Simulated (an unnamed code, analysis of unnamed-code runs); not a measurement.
## Capture and optical transitions at V_O (F centre) in MgO (Fm-3m) (+1/0)

How strongly does a change of charge at V_O (F centre) couple to the lattice of MgO (Fm-3m)? We take a cell of 216 host atoms with 1 O taken out, with the states relaxed beforehand.

Program: the unnamed code. Level of theory: plane-wave PAW DFT, PBEsol; two charge states of a defect supercell on the line between their minima, with what follows for optical transitions and capture. Results are calculated unless marked as measured.

This is a report of a sequence of runs, with most program output left out.

## (1) Starting point

The cell holds 215 atoms: 108 Mg and 107 O. Its edges and angles: a = 12.643 Å, b = 12.643 Å, c = 12.643 Å, α = 90.0°, β = 90.0°, γ = 90.0°. It derives from MgO (space group Fm-3m). Nearest the centre at fractional (0.500, 0.500, 0.500): Mg177 at 2.12 Å, Mg108 at 2.12 Å, Mg130 at 2.13 Å, Mg107 at 2.13 Å, Mg115 at 2.13 Å, Mg106 at 2.13 Å, O181 at 2.98 Å, O204 at 2.99 Å.

The host's dielectric constants go in as inputs: 3.25 for the electrons alone, 10.37 with the ions, computed on the host (DFPT, PBEsol).

The cell's shortest repeat is 12.6 Å.

Found beforehand by place-levels on the two relaxed states: the level (+1/0) lies 2.58 eV above the valence top of a gap of 4.62 eV (PBEsol).

## (2) Charge 0 at its own minimum

This point is the zero of the line: the relaxed structure of the state that holds the electron.

cc1.q0.l0/input.yaml

```yaml
crystal:
  lattice:
    - [12.6432114, 0.0, 0.0]
    - [0.0, 12.6432114, 0.0]
    - [0.0, 0.0, 12.6432114]
  atoms:
    - { symbol: Mg, position: [-0.00030400845, -5.252389e-05, 0.00016164179] }
    - { symbol: Mg, position: [-0.00030465977, 0.16658321145, 0.16679853776] }
[... 37 atom lines left out ...]
    - { symbol: O, position: [0.16610579068, 0.49994859986, 0.50016110348] }
[... 47 atom lines left out ...]
    - { symbol: O, position: [0.49969464271, 0.16635761699, 0.50016053396] }
[... 15 atom lines left out ...]
    - { symbol: O, position: [0.49969496124, 0.499946698, 0.16657270852] }
    - { symbol: Mg, position: [0.33303497822, 0.33328976727, 0.33350442636] }
    - { symbol: Mg, position: [0.3315543911, 0.49994724961, 0.50016108629] }
    - { symbol: Mg, position: [0.49969548532, 0.33180288686, 0.50015962212] }
    - { symbol: Mg, position: [0.49969454557, 0.49994686826, 0.33202318563] }
    - { symbol: O, position: [0.33252788367, 0.3327796071, 0.50015927242] }
    - { symbol: O, position: [0.33252697041, 0.49994687357, 0.3329932956] }
    - { symbol: O, position: [0.49969425505, 0.33278034162, 0.33299467567] }
    - { symbol: Mg, position: [0.33303874206, 0.33329191231, 0.66681703075] }
[... 2 atom lines left out ...]
    - { symbol: Mg, position: [0.49969555145, 0.49994847898, 0.66830242762] }
[... 1 atom line left out ...]
    - { symbol: O, position: [0.33252731034, 0.49994722681, 0.66733043813] }
    - { symbol: O, position: [0.49969624062, 0.33278212513, 0.66732465681] }
    - { symbol: O, position: [0.49969803459, 0.49994698045, 0.8337540768] }
[... 8 atom lines left out ...]
    - { symbol: Mg, position: [0.33303905504, 0.66660355305, 0.33350540942] }
[... 1 atom line left out ...]
    - { symbol: Mg, position: [0.49969415847, 0.66808606346, 0.50016190489] }
[... 1 atom line left out ...]
    - { symbol: O, position: [0.33252565306, 0.66711711359, 0.50016124333] }
[... 1 atom line left out ...]
    - { symbol: O, position: [0.49969554335, 0.6671137468, 0.33299536092] }
    - { symbol: O, position: [0.49969674663, 0.83354033869, 0.5001608854] }
    - { symbol: Mg, position: [0.33303953023, 0.66660311176, 0.6668182368] }
[... 5 atom lines left out ...]
    - { symbol: O, position: [0.49969796847, 0.66711426502, 0.66732901793] }
[... 26 atom lines left out ...]
    - { symbol: Mg, position: [0.66660611186, 0.49994731423, 0.16647720936] }
[... 6 atom lines left out ...]
    - { symbol: Mg, position: [0.66635432912, 0.33328931031, 0.33350289362] }
    - { symbol: Mg, position: [0.66784420918, 0.49994838279, 0.50016308161] }
[... 1 atom line left out ...]
    - { symbol: Mg, position: [0.83338326788, 0.49994689097, 0.33325171676] }
    - { symbol: O, position: [0.6668603754, 0.33278345067, 0.500161255] }
    - { symbol: O, position: [0.66686174751, 0.49994546462, 0.33299762735] }
[... 1 atom line left out ...]
    - { symbol: O, position: [0.8332894633, 0.49994807586, 0.50016137372] }
    - { symbol: Mg, position: [0.66635236794, 0.33328922772, 0.6668206699] }
[... 4 atom lines left out ...]
    - { symbol: O, position: [0.66686191718, 0.49994764912, 0.6673251047] }
[... 10 atom lines left out ...]
    - { symbol: Mg, position: [0.66635306012, 0.66660482598, 0.33350612307] }
[... 1 atom line left out ...]
    - { symbol: Mg, position: [0.83338407909, 0.66685872967, 0.50016344416] }
[... 1 atom line left out ...]
    - { symbol: O, position: [0.66686502557, 0.66711350388, 0.50016260617] }
[... 3 atom lines left out ...]
    - { symbol: Mg, position: [0.66635462424, 0.66660592802, 0.66682171394] }
[... 6 atom lines left out ...]
    - { symbol: O, position: [0.83305173085, 0.83330233549, 0.83351889261] }
  host:
    repeats: [3, 3, 3]
    atoms:
      - { symbol: Mg, position: [0.0, 0.0, 0.0] }
      - { symbol: Mg, position: [0.0, 0.5, 0.5] }
      # ... 6 more atoms of the perfect host
basis:
  ecutwfc: 420
  xc_grid: 2
hamiltonian:
  xc: pbesol
kpoints:
  mp_grid: { grid: [1, 1, 1] }
scf:
  occupations: { method: fermi_dirac, width: 0.01 }
  max_iter: 60
output:
  forces: true
  charged_corrections:
    epsilon: 3.25
    static_epsilon: 10.37
    defect_position: [0.5, 0.5, 0.5]
  eigenvalues: true
checkpoint:
  read: "../q0.relax_smeared.run"
  write: "../cc1.q0.l0.run"
  compress: false
  write_wavefunctions: false
  write_every: 100000
```

Run with:

```bash
dft run input.yaml --threads 12 --pin off --max-ram 56524MiB --backend cuda --events-out ev --progress --plain --runs-dir out
```

The job ended after 2.8 s (1 × NVIDIA GB200 with 12 threads of Arm Neoverse V2, shared host; peak memory 1.5 GiB; 4.2 s of CPU time).

## (3) Single points along the line

The two minima differ in many coordinates; the straight line between them reduces these to one, along which both energy curves can be drawn. Points beyond both ends test how harmonic the wells are.

Structures on the straight line R(λ) = R₀ + λ (R₁ − R₀), with the centre of mass held: λ = 0 is the minimum of charge 0, λ = 1 that of charge +1. Each run starts from a saved state.

One of them, charge +1, moment 1, at λ = -1:

cc1.qp1_M1.lm1/input.yaml differs from cc1.q0.l0/input.yaml in the positions (at λ = -1) and in:

```yaml
total_charge: 1
magnetization:
  spin_polarized: true
  initial_magnetization: 1
  spin_locking: { lock_magnetization: hard }
output:
  forces: true
  charged_corrections:
    epsilon: 3.25
    static_epsilon: 10.37
    defect_position: [0.5, 0.5, 0.5]
checkpoint:
  read: "../qp1_M1.relax_smeared.run"
  write: "../cc1.qp1_M1.lm1.run"
  compress: false
  write_wavefunctions: false
  write_every: 100000
```

Elapsed: 5.5 s, on 1 × NVIDIA GB200 with 12 threads; peak memory 2.7 GiB.

One of them, charge 0, at λ = -1:

The input cc1.q0.lm1/input.yaml has the atoms of cc1.qp1_M1.lm1/input.yaml; these sections differ:

```yaml
checkpoint:
  read: "../q0.relax_smeared.run"
  write: "../cc1.q0.lm1.run"
  compress: false
  write_wavefunctions: false
  write_every: 100000
```

Left out against it: total_charge and magnetization.

Wall time 2.6 s (1 × NVIDIA GB200 with 12 threads); peak memory 1.9 GiB.

All points, each state counted from its own lowest energy (eV):

```csv
λ,Q (amu½ Å),"charge +1, moment 1",charge 0
-1,-1.248,2.7361,0.6935
-0.5,-0.624,1.5432,0.1691
0,0.000,0.6864,0.0000
0.25,0.312,0.3861,0.0412
0.5,0.624,0.1716,0.1604
0.75,0.936,0.0430,0.3511
1,1.248,0.0000,0.6056
1.5,1.872,0.1681,1.2724
2,2.496,0.6649,2.1045
```

The 18 points took 73 s together, 4 s each at the median.

On a common scale the upper curve is charge +1 with an electron at the conduction bottom, so its minimum is set 2.04 eV (gap less level) over that of charge 0.

## (4) Configuration-coordinate diagram

Each curve is fitted by a parabola E = ½ Ω² Q² through its own minimum; ħΩ is the phonon energy of the one effective mode and S = relaxation energy / ħΩ its Huang–Rhys factor.

ΔQ = 1.248 amu½ Å, ΔR = 0.268 Å, so the mode's mass is 21.6 amu.

```csv
state,ħΩ (meV),relaxation energy (eV),S,largest miss of the parabola (meV)
"charge +1, moment 1",60.6,0.686,11.33,18.9
charge 0,54.2,0.606,11.17,146.3
```

The fit is rough: for the lower state it misses by up to 146 meV, the two points next to the minimum give ħΩ = 60 meV, and relaxation energy and ΔQ alone give 57 meV.

Move from the lower to the upper state's minimum by atom:

| atom | x (Å) | y (Å) | z (Å) | size |
| --- | --- | --- | --- | --- |
| Mg106 | -0.0860 | 0.0000 | 0.0000 | 0.0860 |
| Mg107 | 0.0000 | -0.0860 | 0.0000 | 0.0860 |
| Mg108 | 0.0000 | 0.0000 | -0.0860 | 0.0860 |
| Mg130 | 0.0000 | 0.0860 | 0.0000 | 0.0860 |
| Mg115 | 0.0000 | 0.0000 | 0.0860 | 0.0860 |
| Mg177 | 0.0860 | 0.0000 | 0.0000 | 0.0860 |
| O109 | 0.0280 | 0.0280 | 0.0000 | 0.0396 |
| O117 | 0.0280 | 0.0000 | -0.0280 | 0.0396 |
| O111 | 0.0000 | 0.0280 | 0.0280 | 0.0396 |
| O110 | 0.0280 | 0.0000 | 0.0280 | 0.0396 |
| O132 | 0.0280 | -0.0280 | 0.0000 | 0.0396 |
| O204 | -0.0280 | -0.0280 | 0.0000 | 0.0396 |

## (5) Vertical changes of charge, corrected

In an optical transition the ions can't follow, so only the electrons screen the change of charge; place-levels corrects the end points with that in mind.

cc1.vertical.yaml

```yaml
host:
  run: host.point.run
states: [qp1_M1.point.run, q0.point.run]
geometry_from:
  qp1_M1.point.run: qp1_M1.relax_smeared.run
  q0.point.run: q0.relax_smeared.run
  cc1.qp1_M1.l1.run: qp1_M1.relax_smeared.run
  cc1.q0.l0.run: q0.relax_smeared.run
chemical_potentials:
  O:
    energy: -558.282649
    dataset: "<sha256 of the dataset>"
epsilon: 3.25
static_epsilon: 10.37
vertical:
  - { from: cc1.qp1_M1.l1.run, to: cc1.q0.l1.run, alignment: { sites: { defect_position: [0.5, 0.5, 0.5] } } }
  - { from: cc1.q0.l0.run, to: cc1.qp1_M1.l0.run, alignment: { sites: { defect_position: [0.5, 0.5, 0.5] } } }
```

Run with:

```bash
dft place-levels cc1.vertical.yaml -- --threads 12 --pin off --max-ram 56524MiB --backend cuda --max-vram 157GiB
```

Run time: 0.99 s. Hardware: 12 threads.

Vertical changes of charge, corrected (eV). The first two columns give the cost with the electron taken from or given to that edge; the vertical level is the first column, with its sign turned where an electron leaves. One-particle levels count from the valence top, with their correction in brackets; a star marks one that the program finds not clear of the host's bands.

```csv
charges,"cost, electron at the valence top","cost, electron at the conduction bottom",correction,"one-particle level, first charge",second charge
+1 to 0,3.49,-1.12,0.20,2.90 (-0.26),4.19 (+0.65)
0 to +1,-1.56,3.05,0.44,2.51 (+0.04),0.79 (-0.92)
```

## (6) Orbitals for the electron–phonon coupling

The coupling needs overlaps of orbitals at neighbouring structures, which the program takes from norm-conserving runs with a tight threshold. They are made at the minimum of charge 0, the less charged state, and at four steps along the line, two short and two twice as long. The cutoff is set under the files' recommended 1143 eV to save time; its effect on the coupling is not tested here.

The input cc1.nc0/input.yaml has the atoms of cc1.q0.l0/input.yaml; these sections differ:

```yaml
crystal:
  symmetry: { detect: false }
basis:
  xc_grid: 2
  ecutwfc: 820
hamiltonian:
  xc: pbesol
  pseudopotentials: { kind: nc }
scf:
  occupations: { method: fermi_dirac, width: 0.01 }
  max_iter: 120
  lower_state_search: "off"
  n_extra_bands: 178
  convergence: { dr2_threshold: "1.0e-12 eV" }
output:
  orbitals: { bands: [v30, c30], seedname: "../cc1.nc0" }
  eigenstates: { localisation: true }
checkpoint:
  write: "../cc1.nc0.run"
  compress: false
  write_wavefunctions: true
  write_every: 100000
```

Left out against it: crystal.host.

Run with:

```bash
dft run input.yaml --threads 12 --pin off --max-ram 56524MiB --backend cuda --events-out ev --progress --plain --runs-dir out
```

It took 5.4 s on 1 × NVIDIA GB200 with 12 threads; peak memory 2.6 GiB.

Levels next to the filling edge (bands from 0):

| spin | band | energy (eV) | occupation | spread over (atoms) |
| --- | --- | --- | --- | --- |
| both | 855 | 7.579 | 2.00 | 81.7 |
| both | 856 | 7.579 | 2.00 | 81.6 |
| both | 857 | 7.879 | 2.00 | 117.2 |
| both | 858 | 7.879 | 2.00 | 117.2 |
| both | 859 | 7.879 | 2.00 | 117.2 |
| both | 860 | 10.412 | 2.00 | 13.4 |
| both | 861 | 12.662 | 0.00 | 212.2 |
| both | 862 | 14.134 | 0.00 | 51.1 |
| both | 863 | 14.134 | 0.00 | 47.1 |
| both | 864 | 14.134 | 0.00 | 50.9 |
| both | 865 | 14.434 | 0.00 | 134.5 |

The displaced runs:

```
Q (amu½ Å)    outcome  energy less the first (meV)   time
   -0.4334  converged                        83.12  4.2 s
   -0.2167  converged                        20.90  3.6 s
    0.2167  converged                        19.18  4.1 s
    0.4334  converged                        76.90    4 s
```

## (7) The coupling

The slope of the matrix element between the defect level and the band-edge states, along the line, is the coupling that drives capture.

cc1.yaml

```yaml
reference: cc1.nc0.orbitals
displaced: [cc1.nc1.orbitals, cc1.nc2.orbitals, cc1.nc3.orbitals, cc1.nc4.orbitals]
states: [v8, c8]
```

Run with:

```bash
dft overlap-orbitals cc1.yaml
```

Run time: 0.62 s. Hardware: 12 threads.

W = d⟨defect|H|band⟩/dQ in eV amu⁻½ Å⁻¹, root mean square over the states named: the first spread-out states under and over the defect level, with partners within 0.06 eV, five at most; they need not be the host's band edges:

```csv
carrier,spin,defect level,edge states,|W|,|W| with the projectors' correction,fit error,slope of the defect level (same unit)
hole,both,v1,v2 v3 v4,1.3e-5,1.3e-5,1.8e-7,1.031
electron,both,v1,c1,0.206,0.208,0.0014,1.031
```

The largest couplings of the defect level to single states of the window: c1 (+2.25 eV) 0.21, c7 (+4.24 eV) 0.095, c8 (+4.43 eV) 1.3e-4, c2 (+3.72 eV) 1.2e-4, c3 (+3.72 eV) 8.0e-5.

(Part 1 of 2 ends here.)

[Logs are printed without paths, hosts, clocks, repeated set-up lines and the standing remarks that a program may print on its own settings, such as how far it seeks lower states.]

[Hosts, paths, dates, database ids (printed as entryN), source tags and the programs' standing remarks are cut or masked in the printed files.]

[For some hosts the program warned that the k-mesh of the response run may be too coarse for force constants and the static dielectric constant; such warnings are not shown here.]
